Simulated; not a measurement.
# Preparing FeClO (Pmmn) as a host crystal, part 2 of 3

Aim: the runs on the perfect crystal FeClO (Pmmn) that a defect calculation needs first.

Plane-wave PAW DFT, PBEsol+U; relaxation of the host's cell and atoms (the session's first sound run).

So far: Set-up; Host cell relaxation. The relaxed cell has a, b, c = 3.277, 3.871, 8.321 Å (conventional setting).

### Step 3. Dielectric tensors of the host

The response to a uniform electric field gives the electronic dielectric tensor.

This step: plane-wave PAW DFPT, PBEsol+U; dielectric tensors, Born charges and zone-centre modes of the host.

eps/input.yaml

```yaml
crystal:
  lattice:
    - [3.2771192564, 0.0, 0.0]
    - [0.0, 3.8711070559, 0.0]
    - [0.0, 0.0, 8.3210606395]
  atoms:
    - { symbol: Fe, position: [0.5, 0.0, 0.107355102], spin: 5.0 }
    - { symbol: Fe, position: [0.0, 0.5, 0.892644898], spin: 5.0 }
    - { symbol: Cl, position: [0.0, 0.0, 0.3142183928] }
    - { symbol: Cl, position: [0.5, 0.5, 0.6857816072] }
    - { symbol: O, position: [0.0, 0.0, 0.9544648467] }
    - { symbol: O, position: [0.5, 0.5, 0.0455351533] }
magnetization:
  spin_polarized: true
  initial_magnetization: 10
  spin_locking: { lock_magnetization: hard }
basis:
  ecutwfc: 420
hamiltonian:
  xc: pbesol
  hubbard: { sites: [{ species: Fe, l: d, u_eff: 4.0 }] }
kpoints:
  mp_grid: { grid: [7, 6, 3] }
scf:
  occupations: { method: fixed }
  max_iter: 100
phonons:
  method: dfpt
  dielectric: true
  rigid_motions: translations
```

The run is started by

```bash
$ dft run input.yaml --threads 8 --pin off --max-ram 15073MiB --backend cpu --events-out ev --progress --plain --runs-dir out
```

Numbers of over 12 decimals in the logs are rounded to 6 here.

The log of the run:

```text
[...]
Crystal: 6 atoms, lattice volume = 105.562 Å³
Basis set: ecut = 420 eV, 2081 PW (Γ), exchange–correlation on 48×60×120 points (8 copies of the dense FFT grid, shifted against one another)
Bands: 41, of which v1, the nominal top of the filled ones, is band 29 counted from 1 (28 counted from 0)
Symmetry: 8 space group operations
[...]
k-points: 32 of 126
[...]
Starting moments: Σ|m| = 10 μB on 2 of 6 sites
[...]
SCF 1 converged in 11 iterations: F = -12138.356157 eV  dr2 = 1.59e-8
[...]
a single point of the input's cell can leave the moments in the input for a lower state (scf.lower_state_search): this run first made a single point of its cell. [...]
k-points: 64 of 126 (irreducible under 1 space group operation, time reversal used)
[...]
Starting moments: Σ|m| = 10 μB on 2 of 6 sites; this step starts from the density that it was given
[...]
SCF iter   1: F=—  HF=-12138.356158 eV  |F-HF|=—  |Δ(HF+E_count)|=         —  Δρ=2.50e-6 (↑1.70e-6 ↓2.50e-6)  dr2=1.63e-8  dr2_m=4.46e-10  M=10.000 μB ∫|m|=10.002 μB  β_m=0.30  ethr=3.07e-7  ⟨swp⟩=3.3  Hψ=32208  notcnv=0  defer=640
eigensolver tolerance schedule: the retry pair's looser diagonalisation over-reported the residual by 10899.02 of it (diagonalisation noise at an unbounded share of the residual, at the tolerance the schedule requests for it); [...]
[...]
SCF iter   2: F=—  HF=-12138.356157 eV  |F-HF|=—  |Δ(HF+E_count)|=   4.62e-7  Δρ=8.80e-7 (↑8.80e-7 ↓7.66e-7)  dr2=4.27e-9  dr2_m=5.88e-11  M=10.000 μB ∫|m|=10.002 μB  β_m=0.36  ethr=2.82e-11  ⟨swp⟩=3.2  Hψ=10543  notcnv=0  defer=622
[...]
SCF iter   5: F=-12138.356157 eV  HF=-12138.356157 eV  |F-HF|=2.55e-11  |Δ(HF+E_count)|=  3.86e-10  Δρ=8.40e-8 (↑8.40e-8 ↓5.38e-8)  dr2=2.61e-11  dr2_m=7.02e-13  M=10.000 μB ∫|m|=10.002 μB  ethr=1.00e-12  ⟨swp⟩=12.0  Hψ=32364  notcnv=0
SCF 2 converged in 5 iterations: F = -12138.356157 eV  dr2 = 2.61e-11
NSCF: frozen V_eff on 6 k-points
[...]
DFPT response loops at q = (0, 0, 0) (fractional): preconditioner auto → none (the input reference at scf.mixing.eps_inf says where Resta's filter doesn't serve); β = 0.30; Anderson in place of MSR1
DFPT response loops at Γ: preconditioner auto → none (the input reference at scf.mixing.eps_inf says where Resta's filter doesn't serve); β = 0.30; Broyden in place of MSR1
── the response to a field inside a basis, on 8×6×4 k-points: an SCF that follows is theirs, and a resumed run solves both again ──
Bands: 35, of which v1, the nominal top of the filled ones, is band 29 counted from 1 (28 counted from 0)
k-points: 24 of 192
[...]
Eigensolver: Dense (48 Hₖ)
SCF iter   1: F=—  HF=-12138.300569 eV  |F-HF|=—  |Δ(HF+E_count)|=         —  Δρ=2.12e-4 (↑2.12e-4 ↓1.55e-4)  dr2=3.54e-5  dr2_m=4.66e-6  M=10.000 μB ∫|m|=10.002 μB  β_m=0.30  ethr=1.00e-1
[...]
SCF iter   6: F=-12138.300579 eV  HF=-12138.300579 eV  |F-HF|=1.35e-10  |Δ(HF+E_count)|=   4.34e-8  Δρ=4.43e-6 (↑2.19e-6 ↓4.43e-6)  dr2=2.74e-8  dr2_m=2.75e-9  M=10.000 μB ∫|m|=10.002 μB  ethr=5.21e-10
SCF 1 converged in 6 iterations: F = -12138.300579 eV  dr2 = 2.74e-8
[...]
WARN: field response: ε∞ stands inside a basis, on 8×6×4 points; [...]
SCF converged after 5 iterations
Magnetization: 10.0000 μB (34.0000 up, 24.0000 down)
Absolute magnetization: 10.0018 μB (∫|ρ↑−ρ↓|, with the PAW one-centre terms)
[...]
Per-site moments (μB) at R_I (Å): [(3.880242, 0.826132), (3.880242, 0.826132), (0.206433, 0.980313), [... 3 left out ...]
Free energy (F): -12138.356157 eV
[...]
Internal energy: -12138.356157 eV  (E = F + TS)
E sigma→0 (E₀):  -12138.356157 eV
Fermi energy:    4.808320 (↑ 4.808320, ↓ 4.092245) eV
[...]
--- Band table (eV; the first three rows and the last of 128) ---
[...]
[... further k-points left out ...]
Occupation matrices written to <dir>
--- Phonons (Γ-DFPT): 9 representative perturbations + reference (Σ response iterations 65) ---
  k mesh reduced under 1 symmetry operation, with k and −k counted as one. Each operation leaves every solved perturbation unchanged. A smaller set is not considered because the run has a Hubbard term
  ASR residual: 1.113e-4 → 0.000e0 eV/Å²; symmetrization residual: 2.261e-6 eV/Å²
  ASR residual per site (eV/Å²): 4.54e-5 4.54e-5 4.20e-5 4.20e-5 1.11e-4 1.11e-4
  Γ frequencies (cm⁻¹): 0.00 0.00 0.00 82.62 101.01 116.98 173.78 179.15 192.98 199.73 293.42 314.88 347.88 352.52 423.15 425.30 464.93 603.60
  ε∞ (high-frequency dielectric tensor):
        5.824563     0.000000     0.000000
        0.000000     4.457431     0.000000
        0.000000     0.000000     3.570389
  ε⁰ (static dielectric tensor: ions relaxed, cell fixed):
       18.331971     0.000000    -0.000000
        0.000000    10.760287    -0.000000
       -0.000000    -0.000000     4.317363
  ε⁰ − ε∞ (ionic part):
       12.507407     0.000000    -0.000000
        0.000000     6.302856    -0.000000
       -0.000000    -0.000000     0.746975
  softest optical mode at Γ: 82.62 cm⁻¹; the repairs (sum rule, projections) moved no ω² at Γ by more than (1.61 cm⁻¹)²
  Born effective charges Z* (e; rows j = field, columns β = displacement):
    site 0:
         4.23947   -0.00000    0.00000
         0.00000    3.79447    0.00000
         0.00000    0.00000    1.76701
    site 1:
         4.23947   -0.00000    0.00000
         0.00000    3.79447    0.00000
         0.00000    0.00000    1.76701
    site 2:
        -1.79081    0.00000    0.00000
         0.00000   -0.36123    0.00000
         0.00000    0.00000   -0.74984
    site 3:
        -1.79081    0.00000    0.00000
         0.00000   -0.36123   -0.00000
        -0.00000    0.00000   -0.74984
    site 4:
        -2.44866   -0.00000    0.00000
         0.00000   -3.43325    0.00000
         0.00000    0.00000   -1.01717
    site 5:
        -2.44866   -0.00000    0.00000
         0.00000   -3.43325    0.00000
         0.00000    0.00000   -1.01717
  Z* charge neutrality: 1.520e-2 e pre-enforcement
  solved inside a basis spanned on kpoints, on 8×6×4 k-points, its susceptibility summed on 10×10×4: ε∞ is read to err by 2.0e-2, Z* by 3.6e-2 e (field_mesh: kpoints solves on kpoints); Z* is corrected for what the basis lacks
  optical modes at Γ without the LO–TO term, one row a degenerate level:
      ω (cm⁻¹)  modes    IR ((D/Å)²/amu)
         82.62      1             0.0000
        101.01      1             0.5919
        116.98      1             0.0000
        173.78      1             9.1736
        179.15      1             0.0000
        192.98      1             0.0000
        199.73      1             0.0000
        293.42      1            27.1433
        314.88      1             1.4371
        347.88      1             0.0000
        352.52      1             0.0000
        423.15      1            45.4688
        425.30      1             0.0000
[...]
optical modes at Γ + LO–TO along q̂ = [1.0000, 0.0000, 0.0000]:
      ω (cm⁻¹)  modes    IR ((D/Å)²/amu)
[...]
optical modes at Γ + LO–TO along q̂ = [0.0000, 1.0000, 0.0000]:
      ω (cm⁻¹)  modes    IR ((D/Å)²/amu)
[...]
optical modes at Γ + LO–TO along q̂ = [0.0000, 0.0000, 1.0000]:
      ω (cm⁻¹)  modes    IR ((D/Å)²/amu)
[...]
173.78      1             9.1736
        179.15      1             0.0000
        192.98      1             0.0000
        199.73      1             0.0000
        293.42      1            27.1433
        325.05      1             0.9108
        347.88      1             0.0000
        352.52      1             0.0000
        423.15      1            45.4688
        425.30      1             0.0000
        495.25      1             5.3847
        603.60      1             0.0000
```

It took 3.8 min on 8 threads of Arm Neoverse N1, shared host; peak memory 2.9 GiB; 26 min of CPU time.

Reading the cycles: dr2 is the Hartree energy of the density residual (eV), the measure of convergence; HF is the Harris–Foulkes estimate of the energy, which meets the free energy F at convergence.

This step gave:

| Quantity | Value |
| --- | --- |
| site moments | 3.880, 3.880, 0.2064, 0.2064, 0.4190, 0.4190 μB |
| spin contamination | 0.007916 |

Electronic dielectric tensor:

```
5.82 0.00 0.00
0.00 4.46 0.00
0.00 0.00 3.57
```

Static dielectric tensor:

```
18.33  0.00  0.00
 0.00 10.76  0.00
 0.00  0.00  4.32
```

The principal values of the electronic dielectric tensor are 3.57, 4.46 and 5.82. The principal values of the static dielectric tensor are 4.32, 10.76 and 18.33.

(Part 2 of 3 ends here.)

[Logs are printed without paths, hosts, clocks, repeated set-up lines and the standing remarks that a program may print on its own settings, such as how far it seeks lower states.]

[Hosts, paths, dates, database ids (printed as entryN), source tags and the programs' standing remarks are cut or masked in the printed files.]

[Runs of the host that timed out are not shown.]

[For some hosts the program warned that the k-mesh of the response run may be too coarse for force constants and the static dielectric constant; such warnings are not always shown.]
